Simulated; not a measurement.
# From LDA to G0W0: CaTiO3 (I4/mcm), part 2 of 2

Aim: the quasiparticle gap of CaTiO3 (I4/mcm), starting from LDA.

LDA, then G0W0 on it, plane waves, PAW. Known limits of the many-body steps: finite bands, screening cutoff and k mesh; no spin-orbit coupling in G0W0.

So far. Step 2 (The LDA band structure): Over mesh and path the gap is 1.860 eV, from k = (0.000, 0.000, 0.100) to k = Γ. The least direct gap found is 1.863 eV, at k = Γ. On the 6×6×6 mesh alone the same run gives 1.863 eV, so that mesh misses an edge of LDA: 1.863 − 1.860 = +0.003 eV.

In doubt: masses and optical values from hybrid runs of this build are listed as unsure (in some of the runs), which bears on the screening that GW takes from such a start.

## Step 3: G0W0 on the 4×4×4 mesh

G0W0 replaces the xc potential by a self-energy built once from the orbitals of the start. Levels are corrected in the window of bands that the input names, at points of the mesh.

This step: G0W0 on LDA, plane waves, PAW.

input.yaml reads:

```yaml
crystal:
  lattice:
    - [-2.7492, 2.7492, 3.8914]
    - [2.7492, -2.7492, 3.8914]
    - [2.7492, 2.7492, -3.8914]
  atoms:
    - { symbol: Ca, position: [0.75, 0.25, 0.5] }
    - { symbol: Ca, position: [0.25, 0.75, 0.5] }
    - { symbol: Ti, position: [0.0, 0.0, 0.0] }
    - { symbol: Ti, position: [0.5, 0.5, 0.0] }
    - { symbol: O, position: [0.25, 0.25, 0.0] }
    - { symbol: O, position: [0.75, 0.75, 0.0] }
    - { symbol: O, position: [0.7284, 0.2284, 0.9568] }
    - { symbol: O, position: [0.2284, 0.2716, 0.5] }
    - { symbol: O, position: [0.2716, 0.7716, 0.0432] }
    - { symbol: O, position: [0.7716, 0.7284, 0.5] }
kpoints:
  mp_grid: { grid: [4, 4, 4] }
hamiltonian:
  xc: lda
scf:
  occupations: { method: fixed }
gw:
  n_empty_bands: 755
  ecut_chi: 200.0
  qp_bands: [v3, c3]
  qp_kpoints: band_edges
  screening: { model: contour_deformation }
```

Started as:

```console
$ dft run input.yaml --threads 3 --pin off --max-ram 64512MiB --backend cuda --events-out ev --progress --plain --runs-dir out --devices 1 --max-vram 24GiB  # rebuilt from the run's record
```

Numbers of over 12 decimals in the logs are rounded to 6 here.

Output:

```text
GPUs: using 1 of 1 available (devices: 1).
[...]
GPU FFT provider: cuFFT
GPU libraries: cuBLAS 13.8.2, cuFFT 12.4.0, cuSOLVER 12.3.4
Crystal: 10 atoms, lattice volume = 117.646 Å³
Basis set: ecut = 420 eV, 2277 PW (Γ)
Bands: 50, of which v1, the nominal top of the filled ones, is band 40 counted from 1 (39 counted from 0)
Symmetry: 16 space group operations
[...]
k-points: 13 of 64
[...]
GPU buffer pool allocated for 64000 grid points (all kernels)
[...]
SCF iter   1: F=—  HF=-11794.517467 eV  |F-HF|=—  |Δ(HF+E_count)|=         —  Δρ=2.01e-2  dr2=4.54e-1  ethr=1.77e-3  ⟨swp⟩=4.3  Hψ=2353  notcnv=0  defer=78
[...]
SCF iter   8: F=-11794.417908 eV  HF=-11794.417908 eV  |F-HF|=4.80e-8  |Δ(HF+E_count)|=   2.11e-7  Δρ=8.11e-6  dr2=6.93e-8  ethr=1.25e-10  ⟨swp⟩=12.3  Hψ=3086  notcnv=0
SCF 1 converged in 8 iterations: F = -11794.417908 eV  dr2 = 6.93e-8
[...]
NSCF: frozen V_eff on 13 k-points
the band table was solved once the SCF had ended and its energy, with any forces and stress, was formed, with the checks that follow a solve (2527 applications of the Hamiltonian). They found nothing against the state; the energy, forces and stress were not computed again (output.eigenvalues in the input reference)
[...]
G₀W₀ screening: q 1/13
[... further progress lines ...]
[...]
SCF converged after 8 iterations
Free energy (F): -11794.417908 eV
[...]
Internal energy: -11794.417908 eV  (E = F + TS)
E sigma→0 (E₀):  -11794.417908 eV
Fermi energy:    8.580790 eV
[...]
--- Band table (eV; the first three rows and the last of 13) ---
  k-point 0: bands = [... 36 lower, 8.1753, 8.4555, 8.5808, 8.5808, 10.4410, 10.4410, 10.4471, 12.6974, ... 6 higher]
  k-point 1: bands = [... 36 lower, 7.9114, 7.9646, 7.9704, 8.5654, 10.5097, 11.4818, 11.5058, 12.5404, ... 6 higher]
  k-point 2: bands = [... 36 lower, 6.8943, 7.8759, 7.8907, 8.5274, 10.5910, 12.3128, 12.3258, 12.3304, ... 6 higher]
  k-point 12: bands = [... 36 lower, 6.8809, 7.9211, 7.9211, 8.4661, 10.6200, 12.2822, 12.2822, 12.4746, ... 6 higher]
--- G₀W₀: contour deformation, 7 samples at zero and on the imaginary axis and 1 off it, 64 q-points, 755 empty bands' worth ---
  eigenvalues of the whole cell's RPA ε∞ on this k-mesh (on a slab, of 1 + 4πα/V) = 6.3909, 6.3909, 6.4261; static W/v taken at q = 0 is 0.156186
  bands read: the sum over 795 bands ends inside a degenerate multiplet in 2 slots, whose members it reads at an even weight; the widest, k=5: bands 795 to 796 (counted from 1) at 1/2 each
  gw.qp_kpoints: band_edges: 12 of 13 stored k-points solved, in 1 pass; an edge of the gap read off the rows below is read off those points alone
    valence top: of the k-points left out ik 6 came nearest to being solved in a further pass, in band 40 (counted from 1, as in the quasiparticle table): it holds the edge there only if its correction is more favourable than any solved in that band by at least 0.507 eV; those differ by 0.041 eV
    conduction bottom: of the k-points left out ik 6 came nearest to being solved in a further pass, in band 41 (counted from 1, as in the quasiparticle table): it holds the edge there only if its correction is more favourable than any solved in that band by at least 0.976 eV; those differ by 0.071 eV
    ik  band        ε_KS         Σx   Σc(E_QP)       V_xc       Z   E_QP_lin       E_QP  E_QP is
     0    38      8.4555   -25.5245     4.3094   -20.8126  0.7108     8.0497     8.0531  root
     0    39      8.5808   -25.7241     4.2560   -21.0745  0.7116     8.1840     8.1872  root
     0    40      8.5808   -25.7241     4.2560   -21.0745  0.7116     8.1840     8.1872  root
     0    41     10.4410   -12.7605    -6.6294   -20.7402  0.7351    11.8305    11.7913  root
     0    42     10.4410   -12.7605    -6.6294   -20.7402  0.7351    11.8305    11.7913  root
     0    43     10.4471   -12.6321    -6.7289   -20.7288  0.7352    11.8557    11.8149  root
     1    38      7.9646   -26.0422     4.2226   -21.3985  0.7184     7.5398     7.5435  root
     1    39      7.9704   -25.9940     4.2017   -21.3735  0.7185     7.5481     7.5516  root
     1    40      8.5654   -25.7824     4.3316   -21.0482  0.7111     8.1595     8.1628  root
     1    41     10.5097   -12.7953    -6.8204   -20.9827  0.7323    11.9183    11.8767  root
     1    42     11.4818   -14.1636    -6.6960   -22.1413  0.7119    12.8064    12.7635  root
     1    43     11.5058   -14.2167    -6.7042   -22.2020  0.7110    12.8301    12.7869  root
     2    38      7.8759   -26.0057     4.2858   -21.2910  0.7175     7.4431     7.4469  root
     2    39      7.8907   -25.9809     4.2713   -21.2801  0.7177     7.4574     7.4612  root
     2    40      8.5274   -25.6876     4.3302   -20.9588  0.7108     8.1255     8.1288  root
     2    41     10.5910   -12.9658    -6.9769   -21.3180  0.7286    12.0096    11.9661  root
     2    42     12.3128   -14.8204    -7.4401   -23.5720  0.6891    13.6816    13.6244  root
     2    43     12.3258   -14.8250    -7.3319   -23.4354  0.6875    13.6594    13.6042  root
     3    38      8.2037   -25.3138     4.3327   -20.5686  0.7095     7.7874     7.7911  root
     3    39      8.2064   -25.2607     4.3277   -20.5235  0.7091     7.7931     7.7969  root
     3    40      8.3876   -25.6124     4.3504   -20.8473  0.7096     7.9693     7.9730  root
     3    41     10.9582   -13.1996    -6.7620   -21.2917  0.7252    12.3301    12.2882  root
     3    42     11.0502   -13.4416    -6.6581   -21.4119  0.7230    12.4033    12.3624  root
     3    43     11.0660   -13.4949    -6.6645   -21.4717  0.7223    12.4193    12.3783  root
     4    38      7.4777   -24.3728     4.3358   -19.6189  0.7013     7.0549     7.0596  root
     4    39      7.6326   -25.3704     4.2084   -20.7750  0.7101     7.2421     7.2456  root
     4    40      8.3027   -25.4676     4.3587   -20.6957  0.7090     7.8859     7.8896  root
     4    41     11.1135   -13.6006    -6.8842   -21.8104  0.7188    12.4824    12.4391  root
     4    42     12.1150   -14.1691    -7.3003   -22.7706  0.6962    13.4698    13.4162  root
     4    43     12.1315   -14.1944    -7.2540   -22.7514  0.6964    13.4882    13.4345  root
     5    38      7.7290   -24.9596     4.3388   -20.2107  0.7052     7.3148     7.3189  root
     5    39      7.9985   -25.2978     4.4212   -20.4416  0.7056     7.5590     7.5634  root
     5    40      7.9985   -25.2978     4.4212   -20.4416  0.7056     7.5590     7.5634  root
     5    41     11.8784   -13.5699    -7.4264   -22.3157  0.7032    13.2501    13.1978  root
     5    42     11.8784   -13.5699    -7.4264   -22.3157  0.7032    13.2501    13.1978  root
     5    43     11.9449   -13.5546    -7.3092   -22.1923  0.7036    13.3269    13.2734  root
     7    38      7.2889   -25.6812     4.1629   -21.0922  0.7166     6.8588     6.8629  root
     7    39      7.9450   -24.9063     4.3177   -20.1743  0.7063     7.5267     7.5308  root
     7    40      7.9450   -24.9063     4.3177   -20.1743  0.7063     7.5267     7.5308  root
     7    41     11.5743   -14.1849    -7.0029   -22.4929  0.7072    12.9265    12.8794  root
[...]
11    38      7.3137   -25.6601     4.1601   -21.0772  0.7162     6.8870     6.8910  root
    11    39      7.9481   -24.9702     4.3337   -20.2204  0.7061     7.5280     7.5321  root
    11    40      7.9554   -24.9185     4.3145   -20.1905  0.7064     7.5379     7.5419  root
    11    41     11.5449   -14.1832    -6.9757   -22.4634  0.7079    12.8958    12.8493  root
    11    42     11.5801   -14.2301    -6.9877   -22.5197  0.7068    12.9288    12.8820  root
    11    43     12.2952   -14.3577    -7.3947   -23.0544  0.6908    13.6537    13.5972  root
    12    38      7.9211   -25.9597     4.2705   -21.2629  0.7173     7.4911     7.4949  root
    12    39      7.9211   -25.9597     4.2705   -21.2629  0.7173     7.4911     7.4949  root
    12    40      8.4661   -25.6536     4.3540   -20.8938  0.7101     8.0568     8.0603  root
    12    41     10.6200   -13.0016    -6.9913   -21.3685  0.7279    12.0393    11.9956  root
    12    42     12.2822   -14.8371    -7.3094   -23.4230  0.6880    13.6128    13.5587  root
    12    43     12.2822   -14.8371    -7.3094   -23.4230  0.6880    13.6128    13.5587  root
```

Wall time 28 s (1 × NVIDIA H100 80GB HBM3 (shared by 3 runs) with 3 threads of AMD EPYC 7R13 (Zen 3), shared host); peak memory 2.7 GiB; 53 s of CPU time.

Numbers from this step:

| Property | Result |
| --- | --- |
| bands summed | 795 |
| RPA ε∞ on this mesh (eigenvalues) | 6.391, 6.391, 6.426 |
| plane waves in the screening matrix | 749 |
| q-points in the mesh | 64 |
| G0W0 gap over the corrected points | 3.604 eV |
| k of the valence top | 0, 0, 0 |
| k of the conduction bottom | 0, 0, 0 |
| starting gap on the mesh | 1.860 eV |
| Z at the valence top | 0.7116 |
| Z at the conduction bottom | 0.7351 |
| least direct G0W0 gap over the corrected points | 3.604 eV |

Over 12 of 13 irreducible mesh points the G0W0 gap is 3.604 eV, direct, at k = Γ. The LDA gap of this run on the mesh is 1.860 eV. The two states that bound the G0W0 gap lie that far apart at the start, so the correction of the gap is 3.604 − 1.860 = +1.744 eV. The start of this run differs from the step before in mesh (6×6×6 and 4×4×4).

Labels follow the order of the start: v1 is the top filled band, c1 the lowest empty one; levels that stay degenerate share a row, the window can cut a multiplet, doubted levels are not marked in this list, bands outside the window were not corrected, and the list may be a part of the corrected levels. Levels before and after the correction, in eV, zero at the valence-band top of each column:

|  | conduction bottom | valence top |
| --- | --- | --- |
| Kohn-Sham | 1.86 | 0.00 |
| G0W0 | 3.60 | 0.00 |

|  | level | occupation | energy (eV) |
| --- | --- | --- | --- |
| Kohn-Sham | Γ v3 | 2 | -0.125 |
| Kohn-Sham | Γ v2-v1 | 2 | 0.000 |
| Kohn-Sham | Γ c1-c2 | 0 | 1.860 |
| Kohn-Sham | Γ c3 | 0 | 1.866 |
| G0W0 | Γ v3 | 2 | -0.134 |
| G0W0 | Γ v2-v1 | 2 | 0.000 |
| G0W0 | Γ c1-c2 | 0 | 3.604 |
| G0W0 | Γ c3 | 0 | 3.628 |

The parts of the quasiparticle energy for the two states that bound the G0W0 gap, in eV on the run's own scale (QP = start + Σx + Σc − Vxc, with Σc at the quasiparticle energy):

| edge | k | band | start | Σx | Σc | Vxc | Z | QP |
| --- | --- | --- | --- | --- | --- | --- | --- | --- |
| valence top | Γ | 39 | 8.581 | −25.724 | 4.256 | −21.075 | 0.712 | 8.187 |
| conduction bottom | Γ | 41 | 10.441 | −12.761 | −6.629 | −20.740 | 0.735 | 11.791 |

## Step 4: The runs together

Each gap is the least one over the points named; times are wall times on shared hosts, not benchmarks. A G0W0 time includes the run's own self-consistent start. Rows marked * are further runs, not shown as steps, whose inputs differ from the G0W0 step on the same start in the columns given; solver thresholds can differ too.

| level | mesh | files, cutoff | bands summed, screening | points | gap (eV) | valence top | conduction bottom | least direct gap (eV) | time |
| --- | --- | --- | --- | --- | --- | --- | --- | --- | --- |
| LDA | 6×6×6 | soft_2 PAW, 420 eV | - | mesh and path | 1.860 | (0.000, 0.000, 0.100) | Γ | 1.863 | 7.5 s |
| G0W0@LDA* | 4×4×4 | soft_2 PAW, 420 eV | 164, 60 eV | 12 of 13 irreducible mesh points | 3.676 | Γ | Γ | 3.676 | 8.1 s |
| G0W0@LDA* | 4×4×4 | soft_2 PAW, 420 eV | 391, 120 eV | 12 of 13 irreducible mesh points | 3.543 | Γ | Γ | 3.543 | 12 s |
| G0W0@LDA | 4×4×4 | soft_2 PAW, 420 eV | 795, 200 eV | 12 of 13 irreducible mesh points | 3.604 | Γ | Γ | 3.604 | 28 s |
| G0W0@LDA* | 4×4×4 | soft_2 PAW, 420 eV | 795, 200 eV, plasmon pole | 12 of 13 irreducible mesh points | 3.598 | Γ | Γ | 3.598 | 75 s |

## Step 5: Summary of results

| Property | Result |
| --- | --- |
| LDA gap over mesh and path | 1.860 eV, from k = (0.000, 0.000, 0.100) to k = Γ |
| G0W0@LDA gap over 12 of 13 irreducible mesh points | 3.604 eV, direct, at k = Γ |
| GW settings | 4×4×4 mesh, 755 empty bands, screening to 200 eV |
| known limits | finite bands, screening cutoff and k mesh; no spin-orbit coupling in G0W0 |

**Reading.** Over 12 of 13 irreducible mesh points the G0W0 gap is 3.604 eV, direct, at k = Γ. The LDA gap of this run on the mesh is 1.860 eV. The two states that bound the G0W0 gap lie that far apart at the start, so the correction of the gap is 3.604 − 1.860 = +1.744 eV. The valence state moves by 8.187 − 8.581 = −0.394 eV and the conduction state by 11.791 − 10.441 = +1.350 eV, on the run's own scale; with 164 bands the edge states move by +0.151 and +1.968 eV, so the split between the edges depends on the bands and cutoff. Over mesh and path, LDA puts the valence top at k = (0.000, 0.000, 0.100), which is no corrected point. The start's gap on the mesh of the G0W0 run, 1.860 eV, is no wider than the 1.860 eV found there (the runs differ in mesh (6×6×6 and 4×4×4)), so it is not shown that this mesh misses an edge. Levels at other points were not corrected, so a lower G0W0 gap elsewhere in the zone is not ruled out. From 164 bands and 60 eV to 795 bands and 200 eV the gap moves by 3.604 − 3.676 = −0.072 eV (rung by rung 3.676, 3.543, 3.604 eV); bands and screening cutoff rise together, so their parts are not told apart. The gap turns back along the series (3.676, 3.543, 3.604 eV), so no line is drawn and the limit is not known. With the plasmon pole model in place of the contour deformation model and all else as in the G0W0@LDA row with 795 bands, the gap differs by 3.598 − 3.604 = −0.006 eV. G0W0 on other starts in this series, not shown as steps and not all at these settings: 3.924 eV on HSE06 (4×4×4, soft_2 PAW, 795 bands, 200 eV) and 4.193 eV on PBE0 (4×4×4, soft_2 PAW, 795 bands, 200 eV). The G0W0 runs are scalar-relativistic. No pair of G0W0 runs that differ in the mesh alone is shown (4×4×4 is a supercell whose nearest images lie 22 Å apart), so the error from the mesh is not known here. G0W0@LDA runs of this series with other atomic data on the same mesh, not shown as steps, give 3.629 eV (hard PAW, 930 eV, 1159 bands, screening to 260 eV); where bands and cutoffs differ too, the part of the files is not isolated.

[Paths, hosts, dates, memory and timing lines, banners, echoed tables and standing remarks are left out of the program output.]

[Logs are printed without paths, hosts, clocks, repeated set-up lines and the standing remarks that a program may print on its own settings, such as how far it seeks lower states.]

[Runs of the session that timed out or met a known fault of the program may be left out.]

[Cells called generated may have been cut or substituted from an entry of the Crystallography Open Database or the Materials Project.]

[Hosts, paths, dates, database ids (printed as entryN), source tags and the programs' standing remarks are cut or masked in the printed files.]

[Where an RPA ε∞ is given, it is that of the G0W0 mesh and is not shown converged in it. Names of k-points follow the symmetry that the program found, which can be lower than the space group named. Band edges on a path are those of the sampled points; other points can move an edge, and change direct to indirect where valleys lie close.]

[Hybrid gaps are those of their k-mesh and are not shown converged in it.]
